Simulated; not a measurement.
# The vacancy V_F in KZnF3 (Pm-3m) at charge 0, part 2 of 2

One charge state (0) of a vacancy in KZnF3 (Pm-3m), run in a cell of 40 host atoms with 1 F taken out.

Plane-wave PAW DFT, r2SCAN; relaxation and single points of a defect supercell.

So far: The structure; Relaxing the atoms, r2SCAN.

**3. Single point on the relaxed structure**

Level of this step: plane-wave PAW DFT, r2SCAN; single point of a neutral defect supercell on the structure relaxed with r2SCAN.

Defect states can disperse in a cell of this size, so the energy is taken again at a 2×2×2 shifted mesh, on the relaxed structure. This run also reports how far each state near the gap is spread, and the spin density at the nuclei.

The sampling is now a 2×2×2 shifted mesh.

q0_M1.point/input.yaml reads:

```yaml
crystal:
  checkpoint: "../q0_M1.relax.run"
  host: checkpoint
basis:
  ecutwfc: 500
  xc_grid: 2
hamiltonian:
  xc: r2scan
kpoints:
  mp_grid: { grid: [2, 2, 2], shift: [0.5, 0.5, 0.5] }
magnetization:
  spin_polarized: true
  initial_magnetization: 1
  spin_locking: { lock_magnetization: hard }
scf:
  occupations: { method: fermi_dirac, width: 0.01 }
  max_iter: 100
output:
  forces: true
  eigenvalues: true
  charged_corrections:
    epsilon: 2.43
    static_epsilon: 9.81
    defect_position: [0.25, 0.5, 0.25]
  eigenstates: { localisation: true }
  populations: true
  efg: {}
  band_densities: [{ bands: [v1, v1] }, { bands: [c1, c1] }]
  write_density: true
  write_potential: true
  volumetric_format: npy
  elf: true
checkpoint:
  read: "../q0_M1.relax.run"
  write: "../q0_M1.point.run"
  compress: false
  write_wavefunctions: false
  write_every: 100000
```

The run is started by

```
> dft run input.yaml --threads 4 --pin off --max-ram 6594MiB --backend cpu --events-out ev --progress --plain --runs-dir out
```

Numbers of over 12 decimals in the logs are rounded to 6 here.

Output:

```text
[...]
crystal.checkpoint: the structure is that of <dir>, a `relax` run, at its step 5: its result, under r2scan at a charge of 0 e; 39 atoms read, 0 with a starting moment; crystal.structure_sha256 for this input is
[...]
Crystal: 39 atoms, lattice volume = 530.186 Å³
Basis set: ecut = 500 eV, 13397 PW (Γ), exchange–correlation on 120×120×120 points (8 copies of the dense FFT grid, shifted against one another)
Bands: 204, of which v1, the nominal top of the filled ones, is band 165 counted from 1 (164 counted from 0)
Symmetry: 1 space group operations
[...]
k-points: 4 of 8 (time reversal used)
[...]
Stability of the state it starts from, as read at its close in the collinear treatment: not read, because the mixer in use, unlike msr1, does not test its closes by its own steps (another_mixer); its run was given moments
Starting moments: Σ|m| = 1 μB on 39 of 39 sites; this step starts from the density that it was given
[...]
SCF iter  12: F=-57610.192037 eV  HF=-57610.192037 eV  |F-HF|=8.59e-10  |Δ(HF+E_count)|=  6.11e-10  Δρ=9.69e-7 (↑8.96e-7 ↓9.69e-7)  dr2=1.15e-8  dr2_τ=1.75e-10  dr2_m=8.56e-11  M=1.000 μB ∫|m|=1.043 μB  ethr=1.27e-11  ⟨swp⟩=6.5  Hψ=7932  notcnv=0
SCF 1 converged in 12 iterations: F = -57610.192037 eV  dr2 = 1.15e-8
[...]
this state was not tested for a lower state beside it, because the mixer in use, unlike msr1, does not test its closes by its own steps (another_mixer; see scf.mixing.algorithm and scf.lower_state_search)
SCF converged after 12 iterations
Magnetization: 1.0000 μB (165.0000 up, 164.0000 down)
Absolute magnetization: 1.0560 μB (∫|ρ↑−ρ↓|, with the PAW one-centre terms)
[...]
Per-site moments (μB) at R_I (Å): [(0.000673234, 1.178447), (0.040796, 0.833205), (0.016410, 0.833239), [... 36 left out ...]
Free energy (F): -57610.192037 eV
[...]
Internal energy: -57610.192037 eV  (E = F + TS)
E sigma→0 (E₀):  -57610.192037 eV
Fermi energy:    7.879786 (↑ 8.368411, ↓ 5.861398) eV
[...]
--- Forces (eV/Å), atoms counted from 1 ---
  atom   1  K      0.02538006    -0.00032091     0.02447788
  atom   2  Zn    -0.00110782     0.35829901     0.00001127
  atom   3  F     -0.15471809    -0.10239303    -0.00068435
  [... 1 atom left out ...]
  atom   5  F      0.00148518    -0.10138605    -0.15258927
  [... 4 atoms left out ...]
  atom  10  F      0.00065631    -0.10113191     0.15358706
  [... 1 atom left out ...]
  atom  12  Zn     0.00028707    -0.35679162     0.00080676
  atom  13  F     -0.15678599     0.10074730     0.00019608
  atom  14  F     -0.00119607     0.10299639    -0.15418230
  [... 4 atoms left out ...]
  atom  19  F     -0.00089343     0.10184744     0.15443157
  [... 2 atoms left out ...]
  atom  22  F      0.15328816    -0.10283535    -0.00120021
  [... 9 atoms left out ...]
  atom  32  F      0.15522780     0.09994005     0.00051075
  [... 7 atoms left out ...]
  max |Σ_I F_I| component: 1.07e-2 eV/Å
--- PAW observables at the nuclei: V_zz in 10²¹ V/m², potentials from the cell's mean, atoms counted from 1 ---
  [... 2 lines on atoms farther from the defect left out ...]
  atom   2  Zn V_zz =    +3.315505   η = 0.0018   by run symmetry: allowed
            electrostatic potential = -3942.539064 V   contact ρ = 166429.112235 e/Å³   contact ρ_s (e/Å³): all electrons +8.927819, valence +8.792413
  atom   3  F  V_zz =    +9.521786   η = 0.0426   by run symmetry: allowed
[...]
atom   5  F  V_zz =    +9.521337   η = 0.0420   by run symmetry: allowed
[...]
atom  10  F  V_zz =    +9.521328   η = 0.0423   by run symmetry: allowed
[...]
atom  12  Zn V_zz =    +3.387277   η = 0.0011   by run symmetry: allowed
[...]
atom  13  F  V_zz =    +9.523498   η = 0.0433   by run symmetry: allowed
[...]
atom  14  F  V_zz =    +9.523187   η = 0.0436   by run symmetry: allowed
[...]
atom  19  F  V_zz =    +9.522767   η = 0.0439   by run symmetry: allowed
[...]
atom  22  F  V_zz =    +9.521850   η = 0.0426   by run symmetry: allowed
[...]
atom  32  F  V_zz =    +9.522778   η = 0.0435   by run symmetry: allowed
[...]
--- Band table (eV; the first three rows and the last of 8) ---
[...]
[... further k-points left out ...]
--- Löwdin populations: 39 sites ---
  site symbol       q [e]    m [muB]
     0      K      8.1829     0.0034
     1     Zn     10.5615     0.1764
     2      F      7.7451     0.0158
  [... 1 atom left out ...]
     4      F      7.7452     0.0158
  [... 4 atoms left out ...]
     9      F      7.7452     0.0158
  [... 1 atom left out ...]
    11     Zn     10.5591     0.1737
    12      F      7.7451     0.0156
    13      F      7.7451     0.0157
  [... 4 atoms left out ...]
    18      F      7.7451     0.0156
  [... 2 atoms left out ...]
    21      F      7.7451     0.0158
  [... 9 atoms left out ...]
    31      F      7.7451     0.0156
  [... 7 atoms left out ...]
  spilling = 0.004776 (of n_electrons = 329.000000)
--- Band densities, each state counted as filled ---
  window                                       electrons  max residual (eV)  cut levels
  bands: [v1, v1]                    1.000000 + 1.000000             3.2e-4           0
  bands: [c1, c1]                    1.000000 + 1.000000             3.8e-4           0
```

It took 2.2 min on 4 threads of Arm Neoverse V2, shared host; peak memory 3.1 GiB; 8.2 min of CPU time.

Under r2SCAN at a 2×2×2 shifted mesh the largest force component on this structure is 0.36 eV/Å, so it isn't at rest in these settings.

States next to the filling edge at the first k-point, on the run's own zero (eigenstates.tsv). The participation number counts the atoms that a state is spread over, of 39; bands count from 0.

| spin | band | energy (eV) | occupation | participation | largest share on | share |
| --- | --- | --- | --- | --- | --- | --- |
| down | 158 | 2.494 | 1.00 | 20.9 | Zn26 | 0.09 |
| down | 159 | 2.897 | 1.00 | 18.2 | F4 | 0.10 |
| down | 160 | 3.259 | 1.00 | 13.2 | Zn36 | 0.14 |
| down | 161 | 3.277 | 1.00 | 18.9 | Zn26 | 0.09 |
| down | 162 | 3.305 | 1.00 | 22.8 | Zn12 | 0.07 |
| down | 163 | 3.328 | 1.00 | 18.0 | Zn7 | 0.08 |
| down | 164 | 8.394 | 0.00 | 13.0 | Zn2 | 0.18 |
| down | 165 | 9.703 | 0.00 | 23.3 | Zn2 | 0.11 |
| down | 166 | 10.306 | 0.00 | 19.8 | Zn12 | 0.12 |
| down | 167 | 10.686 | 0.00 | 21.9 | Zn7 | 0.09 |
| down | 168 | 11.299 | 0.00 | 25.2 | Zn36 | 0.09 |
| up | 159 | 2.851 | 1.00 | 18.8 | F4 | 0.09 |
| up | 160 | 3.256 | 1.00 | 13.1 | Zn36 | 0.14 |
| up | 161 | 3.265 | 1.00 | 21.4 | Zn26 | 0.07 |
| up | 162 | 3.283 | 1.00 | 23.2 | Zn12 | 0.06 |
| up | 163 | 3.306 | 1.00 | 19.0 | Zn7 | 0.08 |
| up | 164 | 7.366 | 1.00 | 7.8 | Zn2 | 0.24 |
| up | 165 | 9.371 | 0.00 | 25.9 | Zn12 | 0.09 |
| up | 166 | 10.060 | 0.00 | 18.1 | Zn12 | 0.14 |
| up | 167 | 10.652 | 0.00 | 22.1 | Zn7 | 0.09 |
| up | 168 | 11.205 | 0.00 | 25.2 | Zn36 | 0.09 |
| up | 169 | 11.495 | 0.00 | 26.2 | Zn26 | 0.09 |

Under r2SCAN at the first k-point of a 2×2×2 shifted mesh, the highest filled state is spin up, spread over 8 of 39 atoms, and the lowest empty one, 1.03 eV above it, is spin down, spread over 13 of 39 atoms.

Löwdin populations of the atoms near the centre, and their excess over far atoms of the same element, which can also hold differences between inequivalent host sites (the log counts sites from 0):

| atom | distance from the centre (Å) | electrons | excess |
| --- | --- | --- | --- |
| Zn12 | 1.99 | 10.559 | 0.149 |
| Zn2 | 2.00 | 10.561 | 0.152 |
| F19 | 2.82 | 7.745 | -0.002 |
| F32 | 2.82 | 7.745 | -0.002 |
| F14 | 2.82 | 7.745 | -0.002 |
| F13 | 2.82 | 7.745 | -0.002 |
| F22 | 2.82 | 7.745 | -0.002 |
| F10 | 2.83 | 7.745 | -0.002 |

The largest moments in the atoms' spheres: Zn2 0.04, Zn12 0.04, F22 0.02, F5 0.02, F3 0.02, F10 0.02 μB.

Isotropic hyperfine couplings from the contact spin densities (Fermi contact term with core polarisation, no dipolar part), the largest:

| atom | isotope | distance from the centre (Å) | contact spin density (e/Å³) | A (MHz) |
| --- | --- | --- | --- | --- |
| Zn2 | 67Zn | 2.00 | 8.93 | 370.7 |
| F22 | 19F | 2.82 | 0.584 | 364.1 |
| Zn12 | 67Zn | 1.99 | 8.76 | 363.8 |
| F3 | 19F | 2.83 | 0.583 | 363.6 |
| F5 | 19F | 2.83 | 0.583 | 363.4 |
| F10 | 19F | 2.83 | 0.583 | 363.2 |
| F14 | 19F | 2.82 | 0.578 | 360.4 |
| F19 | 19F | 2.82 | 0.578 | 360.3 |
| F13 | 19F | 2.82 | 0.577 | 359.8 |
| F32 | 19F | 2.82 | 0.577 | 359.7 |

Spin density in the bc plane at fractional x = 0.250, through the centre, with atoms of Zn and F within 0.45 Å of it.

Ten even steps from '0' (-1.69 × 1e-2 e/Å³) to '9' (7.96 × 1e-2 e/Å³), each cell a mean:
```
11112322111111112221111
11112221111111111222111
11112221111111111221111
11111111111111111111111
21111111111211111111112
22111111111211111111112
21111111111211111111112
11111111111111111111111
11112221111111111221111
11112221111111111222111
11112322111111112221111
11111394112221127721111
11111362122222114521111
11111111233333221111111
11111233455555543221111
11111234677777753221111
11111002788888851011111
11111002788888851001111
11111234677777754221111
11111223455555443221111
11111112233333221111111
11111362122222114521111
11111394112221128711111
```
Columns run along b (8.1 Å), rows up along c (8.1 Å). Atoms in or near the plane, at fractional coordinates: Zn at (0.25, 0.25), F at (0.00, 0.25), F at (0.26, 0.00), Zn at (0.25, 0.75), F at (0.00, 0.75), F at (0.26, 0.50), Zn at (0.75, 0.25), F at (0.74, 0.00), Zn at (0.75, 0.75), F at (0.50, 0.75), F at (0.74, 0.50).

Valence density in the bc plane at fractional x = 0.250, through the centre, with atoms of Zn and F within 0.45 Å of it. It is the smooth field of the valence electrons, not physical close to the nuclei.

Ten steps, logarithmic in the rise over the least value, from '_' (0 e/Å³) to '@' (34 e/Å³), each cell a mean:
```
______..--****==::__________..--****++::______
________::--==::..____________..--==--..______
..______........______..________..::..________
--::..__..----::__..::----..__..::--::..__..::
**==::..--####==..::==**++--..::**##**::..--++
##++::::++@@@@++::::++####==..--##@@##--::==##
**==::..--####==..::==**++--..::**##++::..--++
--::..__..----::__..::----..__..::--::..__..::
________........________________......________
________::--==::..____________..--==--..______
______..--****++::__________..--**##++::______
______..==####++::__________..--**##**::______
______..--++++==..____________::++++==::______
________..::::..______________..::::::..______
....____..::::..______________....::..______..
++--....::++++--..____________::==++==....::==
##++::..==%%@@++::__________..--##@@##::..--**
##++::..==%%@@++::__________..--##@@##::..--**
==--....::==++--..____________::==++--....::==
....____....::..______________....::..______..
________..::::..______________..::::::..______
______..--++++==..____________::++++==::______
______..==####++::__________..--**##**::______
```
Columns run along b (8.1 Å), rows up along c (8.1 Å). Atoms in or near the plane, at fractional coordinates: Zn at (0.25, 0.25), F at (0.00, 0.25), F at (0.26, 0.00), Zn at (0.25, 0.75), F at (0.00, 0.75), F at (0.26, 0.50), Zn at (0.75, 0.25), F at (0.74, 0.00), Zn at (0.75, 0.75), F at (0.50, 0.75), F at (0.74, 0.50).

ELF in the bc plane at fractional x = 0.250, through the centre, with atoms of Zn and F within 0.45 Å of it. It is the smooth field of the valence electrons, not physical close to the nuclei.

Values, 12 rows by 16 columns, each cell a mean:
```
0.04 0.05 0.43 0.72 0.71 0.66 0.21 0.03 0.03 0.09 0.52 0.73 0.72 0.60 0.13 0.03
0.56 0.25 0.08 0.17 0.19 0.13 0.12 0.47 0.55 0.23 0.09 0.18 0.18 0.11 0.13 0.48
0.69 0.63 0.11 0.04 0.02 0.09 0.38 0.74 0.69 0.61 0.12 0.03 0.02 0.09 0.39 0.74
0.75 0.57 0.10 0.06 0.04 0.09 0.33 0.75 0.75 0.56 0.11 0.06 0.04 0.09 0.34 0.75
0.36 0.13 0.12 0.30 0.35 0.23 0.08 0.28 0.36 0.12 0.14 0.33 0.34 0.19 0.08 0.29
0.01 0.07 0.55 0.76 0.68 0.75 0.29 0.02 0.01 0.12 0.63 0.74 0.71 0.71 0.20 0.01
0.03 0.05 0.44 0.73 0.72 0.66 0.24 0.05 0.05 0.12 0.53 0.73 0.73 0.61 0.14 0.02
0.56 0.26 0.07 0.16 0.18 0.15 0.19 0.48 0.54 0.28 0.14 0.17 0.17 0.11 0.13 0.48
0.69 0.64 0.11 0.04 0.02 0.12 0.33 0.79 0.85 0.50 0.18 0.04 0.02 0.09 0.39 0.75
0.75 0.58 0.10 0.07 0.04 0.13 0.31 0.76 0.82 0.48 0.17 0.06 0.04 0.09 0.35 0.75
0.37 0.14 0.12 0.31 0.36 0.25 0.15 0.30 0.35 0.18 0.19 0.34 0.35 0.20 0.08 0.29
0.01 0.07 0.55 0.76 0.67 0.74 0.31 0.03 0.02 0.15 0.63 0.73 0.70 0.70 0.20 0.01
```
Columns run along b (8.1 Å), rows up along c (8.1 Å). Atoms in or near the plane, at fractional coordinates: Zn at (0.25, 0.25), F at (0.00, 0.25), F at (0.26, 0.00), Zn at (0.25, 0.75), F at (0.00, 0.75), F at (0.26, 0.50), Zn at (0.75, 0.25), F at (0.74, 0.00), Zn at (0.75, 0.75), F at (0.50, 0.75), F at (0.74, 0.50).

**4. One more run at this charge**

The first relaxation is repeated from another random start, with a change in its input.

q0_M1.try1/input.yaml reads:

```yaml
crystal:
  lattice:
    - [4.04680842, 0.0, 0.0]
    - [0.0, 4.04680842, 0.0]
    - [0.0, 0.0, 4.04680842]
  atoms:
    - { symbol: K, position: [0.0, 0.0, 0.0] }
    - { symbol: Zn, position: [0.5, 0.5, 0.5] }
    - { symbol: F, position: [0.0, 0.5, 0.5] }
    - { symbol: F, position: [0.5, 0.0, 0.5] }
    - { symbol: F, position: [0.5, 0.5, 0.0] }
  supercell: [2, 2, 2]
  defects: [{ vacancy: 13 }]
basis:
  ecutwfc: 500
  xc_grid: 2
hamiltonian:
  xc: r2scan
kpoints:
  mp_grid: { grid: [1, 1, 1] }
magnetization:
  spin_polarized: true
  initial_magnetization: 1
  spin_locking: { lock_magnetization: hard }
scf:
  occupations: { method: fermi_dirac, width: 0.2 }
  max_iter: 100
output:
  forces: true
  charged_corrections:
    epsilon: 2.43
    static_epsilon: 9.81
    defect_position: [0.25, 0.5, 0.25]
relax:
  f_tol: 0.02
  max_steps: 40
  random_displacement: { amplitude: 0.05, seed: 4632 }
```

Output:

```text
[...]
band count auto-derived: 211 (N_el = 329.0; filled up to band 165; 204 by the electrons, moments and atoms)
[...]
Crystal: 39 atoms, lattice volume = 530.186 Å³
Basis set: ecut = 500 eV, 13397 PW (Γ), exchange–correlation on 120×120×120 points (8 copies of the dense FFT grid, shifted against one another)
Bands: 211, of which v1, the nominal top of the filled ones, is band 165 counted from 1 (164 counted from 0)
Symmetry: 1 space group operations
k-points: 1
[...]
Starting moments: Σ|m| = 1 μB on 39 of 39 sites
[...]
SCF iter   1: F=—  HF=-57651.457707 eV  |F-HF|=—  |Δ(HF+E_count)|=         —  Δρ=8.65e-2 (↑8.52e-2 ↓8.65e-2)  dr2=1.14e2  dr2_τ=3.36e-1  dr2_m=5.02e-2  M=1.000 μB ∫|m|=1.013 μB  β_m=1.20  ethr=3.10e-3  ⟨swp⟩=10.0  Hψ=2278  notcnv=0
[...]
SCF iter  13: F=-57610.207082 eV  HF=-57610.207079 eV  |F-HF|=3.11e-6  |Δ(HF+E_count)|=   1.91e-6  Δρ=1.18e-5 (↑1.18e-5 ↓1.13e-5)  dr2=8.32e-7  dr2_τ=1.63e-8  dr2_m=5.58e-9  M=1.000 μB ∫|m|=1.068 μB  ethr=3.95e-10  ⟨swp⟩=4.0  Hψ=1058  notcnv=0
SCF 1 converged in 13 iterations: F = -57610.207082 eV  dr2 = 8.32e-7
[...]
relax step   1: F+E_penalty+E_count = -57610.20708226 eV  Δ(F+E_penalty+E_count) = +0.000e0 eV  max|allowed force component| = 7.451e-1 eV/Å  Δτ_max = 0.0000 Å  (13 SCF iters, dr2 threshold 1.00e-5 eV, accepted)
[...]
F+E_penalty+E_count = -57610.54438980 eV   max|allowed force component| = 1.572e-2 eV/Å
  atoms:
    - { symbol: K, position: [0.000661, 0.000431, -0.000734] }
    - { symbol: Zn, position: [0.250693, 0.253529, 0.249203] }
    - { symbol: F, position: [0.001374, 0.257204, 0.249325] }
    - { symbol: F, position: [0.250220, 0.000490, 0.249690] }
    - { symbol: F, position: [0.250564, 0.256271, -0.000120] }
    - { symbol: K, position: [0.000575, 0.000466, 0.499319] }
    - { symbol: Zn, position: [0.250717, 0.250995, 0.749180] }
    - { symbol: F, position: [0.000412, 0.250025, 0.749139] }
    - { symbol: F, position: [0.250391, 0.000459, 0.748861] }
    - { symbol: F, position: [0.250778, 0.257158, 0.498527] }
    - { symbol: K, position: [-0.005580, 0.500435, -0.007004] }
    - { symbol: Zn, position: [0.250727, 0.747468, 0.249220] }
    - { symbol: F, position: [0.001411, 0.743722, 0.249469] }
    - { symbol: F, position: [0.250481, 0.744576, -7.8085910059623e-5] }
    - { symbol: K, position: [-0.005540, 0.500457, 0.505444] }
    - { symbol: Zn, position: [0.250731, 0.749930, 0.749213] }
[...]
- { symbol: K, position: [0.500642, 0.000448, -0.000681] }
    - { symbol: Zn, position: [0.750706, 0.251036, 0.249185] }
[...]
- { symbol: K, position: [0.500686, 0.000427, 0.499311] }
    - { symbol: Zn, position: [0.750721, 0.249078, 0.749183] }
[...]
- { symbol: K, position: [0.506890, 0.500449, -0.007060] }
    - { symbol: Zn, position: [0.750734, 0.749930, 0.249218] }
[...]
- { symbol: F, position: [0.750944, 0.750622, -0.001077] }
    - { symbol: K, position: [0.506879, 0.500486, 0.505509] }
    - { symbol: Zn, position: [0.750754, 0.751865, 0.749222] }
    - { symbol: F, position: [0.501029, 0.751464, 0.749443] }
    - { symbol: F, position: [0.750461, 0.500494, 0.748708] }
    - { symbol: F, position: [0.750511, 0.751749, 0.499524] }
[key lines of the parts left out:]
SCF converged after 2 iterations
Magnetization: 1.0000 μB (165.0000 up, 164.0000 down)
Free energy (F): -57610.544390 eV
Fermi energy:    7.308632 (↑ 8.109343, ↓ 5.798784) eV
```

Run time: 77 s. Hardware: 4 threads; peak memory 1.2 GiB.

What was changed: wide smearing. The energy moves by 1.2 meV alone, so this change doesn't matter here.

From the caveats of place-levels on the r2SCAN run of this state at a 2×2×2 shifted mesh, each cut to its opening words:

- charge 0 (1 μB): its alignment with the host at atomic sites is doubtful: the mean over the far sites moves by +0.0536 eV from their farther parts to their nearer, more than [...]
- charge 0 (1 μB): its displacements don't fall off away from the defect: farther atoms stand 0.012 Å off the host's places
- charge 0 (1 μB): flagged: stability check not made

**5. Summary of results**

* charge: 0
* total moment: 1.00 μB, locked in the input
* energy gained in the first finished relaxation of this state as set up: 0.31 eV, from the randomly displaced start
* largest displacement from the ideal sites: 0.07 Å
* atoms nearest to the centre: Zn 1.99, Zn 2.00, F 2.82, F 2.82, F 2.82, F 2.82, F 2.82, F 2.83, F 2.83, F 2.83 Å
* highest filled state at the first k-point: spin up, spread over 8 of 39 atoms
* lowest empty state at the first k-point: 1.03 eV above it, spin down, spread over 13 of 39 atoms

What this shows: At charge 0 the cell relaxes by 0.31 eV from its start (a figure that depends in part on that start) in its first finished relaxation; after the last one (r2SCAN) atoms stand up to 0.07 Å from the ideal sites; at the first k-point the highest filled state is spread over 8 of 39 atoms and the lowest empty one lies 1.03 eV above it. place-levels (r2SCAN) holds charge 0 at 1 μB, and puts (+1/0) at 3.92 eV (no change of the lowest state) and (0/−1) at 3.12 eV (no change of the lowest state) above the valence top, with a gap of 4.64 eV. The energy fell by 0.314 eV from the randomly displaced start; against the sites as typed, K15 ends farthest off, by 0.07 Å, once the mean shift is taken out. What this leaves open: the images are only 8.1 Å apart; r2SCAN makes the gap too small and tends to spread out bound carriers; force components of up to 0.36 eV/Å remain in a run at the final settings.

[Logs are printed without paths, hosts, clocks, repeated set-up lines and the standing remarks that a program may print on its own settings, such as how far it seeks lower states.]

[Hosts, paths, dates, database ids (printed as entryN), source tags and the programs' standing remarks are cut or masked in the printed files.]

[A defect's name tells the site on which it was built; relaxed atoms can leave that site.]

[For some hosts the program warned that the k-mesh of the response run may be too coarse for force constants and the static dielectric constant; such warnings are not shown here.]
